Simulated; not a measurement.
## GaSb (F-43m): heat capacity C_V against temperature, fitted and tested on a withheld row

The database entry behind the starting cell differs from later determinations by our own check (about 0.4 % long), so it need not match the best structure at ambient conditions.

System: GaSb (F-43m), 1 Ga and 1 Sb in the cell. Cell as run: a = 4.322, b = 4.322, c = 4.322 Å, angles 60.0, 60.0, 60.0°, 2 atoms. From the study “GaSb (F-43m): phonons and vibrational spectra”.

Method: DFT PBEsol, scalar-relativistic, plane waves, PAW; PAW set soft_1. Settings shared by all rows: cutoff 420 eV, 12×12×12 k-mesh, 4×4×4 q-mesh, Methfessel-Paxton occupations, smearing width 0.2 eV, PAW set soft 1. The program's warnings: phonon interpolation lacks quadrupole term. Without the field, the optical modes at Γ form one degenerate level at 218 cm⁻¹. Spin-orbit coupling is left out, which can matter for the heavy elements here. These are harmonic frequencies at zero temperature: anharmonic shifts, linewidths and thermal expansion are left out.

Harmonic thermodynamic functions per atom, from the density of states. Interpolated from a 4×4×4 q mesh.

Computed values, one withheld:

| temperature (K) | heat capacity C_V (J/mol-atom/K) |
| --- | --- |
| 0 | 0.00 |
| 50 | 9.48 |
| 100 | 17.36 |
| 200 | 22.50 |
| 300 | 23.80 |
| 400 | 24.29 |
| 500 | ? |
| 600 | 24.65 |
| 700 | 24.72 |
| 800 | 24.78 |
| 900 | 24.81 |
| 1000 | 24.84 |

**Question.** What heat capacity C_V should the row at temperature = 500 K hold? Fit a suitable law to the other rows.

**Law.** At high temperature the harmonic heat capacity approaches 3R as C_V = 3R (1 − Θ²/20T² + b/T⁴), a parabola in 1/T², with Θ the second-moment Debye temperature. Only rows above 0.85 × 3R are used. In symbols, C_V = c0 + c1 w + c2 w², w = 10⁴/T², with heat capacity C_V in J/mol-atom/K.

**Fit.** Least squares on 8 rows gives c0 = 24.9433, c1 = -10.7013 and c2 = 3.7126.

| temperature (K) | w | computed | fit | computed − fit |
| --- | --- | --- | --- | --- |
| 200 | 0.25 | 22.50 | 22.500 | 0.000 |
| 300 | 0.11111 | 23.80 | 23.800 | 0.000 |
| 400 | 0.0625 | 24.29 | 24.289 | 0.001 |
| 600 | 0.027778 | 24.65 | 24.649 | 0.001 |
| 700 | 0.020408 | 24.72 | 24.726 | -0.006 |
| 800 | 0.015625 | 24.78 | 24.777 | 0.003 |
| 900 | 0.012346 | 24.81 | 24.812 | -0.002 |
| 1000 | 0.01 | 24.84 | 24.837 | 0.003 |

The intercept, 24.94, stands against 3R = 24.94 J/(mol K). From the linear term, Θ = √(−20 × 10⁴ c1 / c0) = 293 K.

**Prediction.** At temperature = 500 K, w = 0.04, so the law predicts 24.521 J/mol-atom/K. The computed value is 24.52 J/mol-atom/K, within one unit of its last digit of the prediction. The row lies between fitted rows, so this is an interpolation. The miss is of the size of the rounding of the printed values.

Run time: 7.9 min on 4 threads of Arm Neoverse V1, shared host (DFPT phonons, PBEsol, GaSb, 2 atoms, k-mesh 12×12×12, cutoff 420 eV, q-mesh 4×4×4).

[Hosts, paths, dates, database ids (printed as entryN), source tags and the programs' standing remarks are cut or masked in the printed files.]
